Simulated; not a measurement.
# LiTaF6 (R-3):V_Li, thermodynamic levels from a 64-atom cell

Wanted: the transition levels of a vacancy in LiTaF6 (R-3), from a cell of 64 host atoms with 1 Li taken out.

Method: place-levels on PBEsol runs: charge-transition levels and formation energies with image-charge correction and potential alignment at the atomic sites.

## 1. Set-up

The cell holds 63 atoms: 7 Li, 8 Ta and 48 F. Its edges and angles: a = 11.134 Å, b = 11.134 Å, c = 11.134 Å, α = 60.0°, β = 60.0°, γ = 60.0°. It derives from LiTaF6 (space group R-3). Nearest the centre at fractional (0.250, 0.750, 0.750): F30 at 2.03 Å, F31 at 2.03 Å, F28 at 2.03 Å, F29 at 2.03 Å, F26 at 2.03 Å, F27 at 2.03 Å, Ta49 at 3.94 Å, Ta2 at 3.94 Å.

Coordinates:

```xyz
63
Lattice="5.5634 3.2120 9.0934 -5.5634 3.2120 9.0934 0.0000 -6.4240 9.0934" Properties=species:S:1:pos:R:3 pbc="T T T"
Li    0.0000    0.0000    6.8200
Ta    0.0000    0.0000    0.0000
F     1.4170   -0.8578    7.9924
F    -1.4514   -0.7983    7.9924
F     0.0343    1.6561    7.9924
F    -1.4170    0.8578    5.6477
F     1.4514    0.7983    5.6477
F    -0.0343   -1.6561    5.6477
Li    0.0000   -3.2120   11.3667
Ta    0.0000   -3.2120    4.5467
F     1.4170   -4.0698   12.5391
F    -1.4514   -4.0103   12.5391
F     0.0343   -1.5559   12.5391
F    -1.4170   -2.3542   10.1944
F     1.4514   -2.4137   10.1944
F    -0.0343   -4.8681   10.1944
Li   -2.7817    1.6060   11.3667
Ta   -2.7817    1.6060    4.5467
F    -1.3646    0.7482   12.5391
F    -4.2331    0.8077   12.5391
F    -2.7474    3.2621   12.5391
F    -4.1987    2.4638   10.1944
F    -1.3303    2.4043   10.1944
F    -2.8160   -0.0501   10.1944
Ta   -2.7817   -1.6060    9.0934
F    -1.3646   -2.4638   17.0858
F    -4.2331   -2.4043   17.0858
F    -2.7474    0.0501   17.0858
F    -4.1987   -0.7482   14.7411
F    -1.3303   -0.8077   14.7411
F    -2.8160   -3.2621   14.7411
Li    2.7817    1.6060   11.3667
Ta    2.7817    1.6060    4.5467
F     4.1987    0.7482   12.5391
F     1.3303    0.8077   12.5391
F     2.8160    3.2621   12.5391
F     1.3646    2.4638   10.1944
F     4.2331    2.4043   10.1944
F     2.7474   -0.0501   10.1944
Li    2.7817   -1.6060   15.9134
Ta    2.7817   -1.6060    9.0934
F     4.1987   -2.4638   17.0858
F     1.3303   -2.4043   17.0858
F     2.8160    0.0501   17.0858
F     1.3646   -0.7482   14.7411
F     4.2331   -0.8077   14.7411
F     2.7474   -3.2621   14.7411
Li    0.0000    3.2120   15.9134
Ta    0.0000    3.2120    9.0934
F     1.4170    2.3542   17.0858
F    -1.4514    2.4137   17.0858
F     0.0343    4.8681   17.0858
F    -1.4170    4.0698   14.7411
F     1.4514    4.0103   14.7411
F    -0.0343    1.5559   14.7411
Li    0.0000    0.0000   20.4601
Ta    0.0000    0.0000   13.6401
F     1.4170   -0.8578   21.6325
F    -1.4514   -0.7983   21.6325
F     0.0343    1.6561   21.6325
F    -1.4170    0.8578   19.2878
F     1.4514    0.7983   19.2878
F    -0.0343   -1.6561   19.2878
```

The host's dielectric constants go in as inputs: 2.05 for the electrons alone, 6.02 with the ions, computed on the host (DFPT, PBEsol).

The cell's shortest repeat is 11.1 Å.

## 2. Charge states

A transition level is the Fermi level at which two charge states cost the same, so each charge needs its own total energy, at its own relaxed structure.

Random displacements of about 0.05 Å break the site symmetry at the start, so that the relaxation can reach a distorted minimum if there is one. Forces are taken at the zone centre alone. The cell holds 1 electron more than the neutral one, with a uniform background that keeps it neutral on the whole.

One of the inputs; charge, spin and start change from state to state.

The input, qm1.relax/input.yaml:

```yaml
crystal:
  lattice:
    - [2.78168807, 1.60600837, 4.54669953]
    - [-2.78168807, 1.60600837, 4.54669953]
    - [0.0, -3.21201669, 4.54669955]
  atoms:
    - { symbol: Li, position: [0.5, 0.5, 0.5] }
    - { symbol: Ta, position: [0.0, 0.0, 0.0] }
    - { symbol: F, position: [0.75164076, 0.24222292, 0.76398312] }
    - { symbol: F, position: [0.24222292, 0.76398312, 0.75164076] }
    - { symbol: F, position: [0.76398312, 0.75164076, 0.24222292] }
    - { symbol: F, position: [0.24835924, 0.75777708, 0.23601688] }
    - { symbol: F, position: [0.75777708, 0.23601688, 0.24835924] }
    - { symbol: F, position: [0.23601688, 0.24835924, 0.75777708] }
  supercell: [2, 2, 2]
  defects: [{ vacancy: 24 }]
total_charge: -1
basis:
  ecutwfc: 420
  xc_grid: 2
hamiltonian:
  xc: pbesol
kpoints:
  mp_grid: { grid: [1, 1, 1] }
scf:
  occupations: { method: fixed }
  max_iter: 100
output:
  forces: true
  charged_corrections: { epsilon: 2.05, static_epsilon: 6.02 }
relax:
  f_tol: 0.02
  max_steps: 80
  random_displacement: { amplitude: 0.05, seed: 4428 }
checkpoint:
  write: "../qm1.relax.run"
  compress: false
  write_wavefunctions: true
  write_every: 100000
```

On the command line:

```console
> dft run input.yaml --threads 4 --pin off --max-ram 6594MiB --backend cpu --events-out ev --progress --plain --runs-dir out
```

The relaxed structure is kept and the sampling changed to a 2×2×2 shifted mesh.

The run of this state that the levels use, under PBEsol:

The input, qm1.point/input.yaml:

```yaml
crystal:
  checkpoint: "../qm1.relax.run"
  host: checkpoint
total_charge: -1
basis:
  ecutwfc: 420
  xc_grid: 2
hamiltonian:
  xc: pbesol
kpoints:
  mp_grid: { grid: [2, 2, 2], shift: [0.5, 0.5, 0.5] }
scf:
  occupations: { method: fermi_dirac, width: 0.01 }
  max_iter: 100
output:
  forces: true
  eigenvalues: true
  charged_corrections:
    epsilon: 2.05
    static_epsilon: 6.02
    defect_position: [0.25, 0.75, 0.75]
  eigenstates: { localisation: true }
  populations: true
  band_densities: [{ bands: [v1, v1] }, { bands: [c1, c1] }]
  write_density: true
  write_potential: true
  volumetric_format: npy
  elf: true
checkpoint:
  read: "../qm1.relax.run"
  write: "../qm1.point.run"
  compress: false
  write_wavefunctions: false
  write_every: 100000
```

Relaxations under PBEsol at the zone centre alone; times on 4 threads of Arm Neoverse V2, shared host:

```tsv
charge	moment (μB)	occupations	outcome	steps	largest displacement against the far atoms (Å)	time
−1	0	fixed	converged	5	0.15	32 s
0	1	fixed	converged	5	0.09	5 min
+1	0	fixed	not converged	-	-	37 s
+1	0	fermi-dirac	converged	5	0.04	92 s
+1	2	fixed	converged	5	0.03	4.9 min
```

Single points under PBEsol at a 2×2×2 shifted mesh; times on 4 threads of Arm Neoverse V2, shared host:

```tsv
charge	moment (μB)	occupations	outcome	time
−1	0	fermi-dirac	converged	74 s
0	1	fermi-dirac	converged	3.7 min
+1	0	fermi-dirac	converged	95 s
+1	2	fermi-dirac	converged	4.1 min
```

Distances (Å) from the ideal centre to the nearest atoms after relaxation with PBEsol:

```tsv
charge	moment (μB)	1.	2.	3.	4.	5.	6.
−1	0	F 2.09	F 2.09	F 2.09	F 2.09	F 2.09	F 2.10
0	1	F 2.06	F 2.07	F 2.07	F 2.07	F 2.08	F 2.08
+1	0	F 2.05	F 2.05	F 2.05	F 2.05	F 2.05	F 2.05
+1	2	F 2.05	F 2.05	F 2.05	F 2.05	F 2.06	F 2.06
```

(Part 1 of 2 ends here.)

[Logs are printed without paths, hosts, clocks, repeated set-up lines and the standing remarks that a program may print on its own settings, such as how far it seeks lower states.]

[Hosts, paths, dates, database ids (printed as entryN), source tags and the programs' standing remarks are cut or masked in the printed files.]

[Where a table of states has a column of steps, it counts the stored structures, which are thinned; the runs took as many ionic steps or more.]

[A defect's name tells the site on which it was built; relaxed atoms can leave that site.]

[For some hosts the program warned that the k-mesh of the response run may be too coarse for force constants and the static dielectric constant; such warnings are not shown here.]
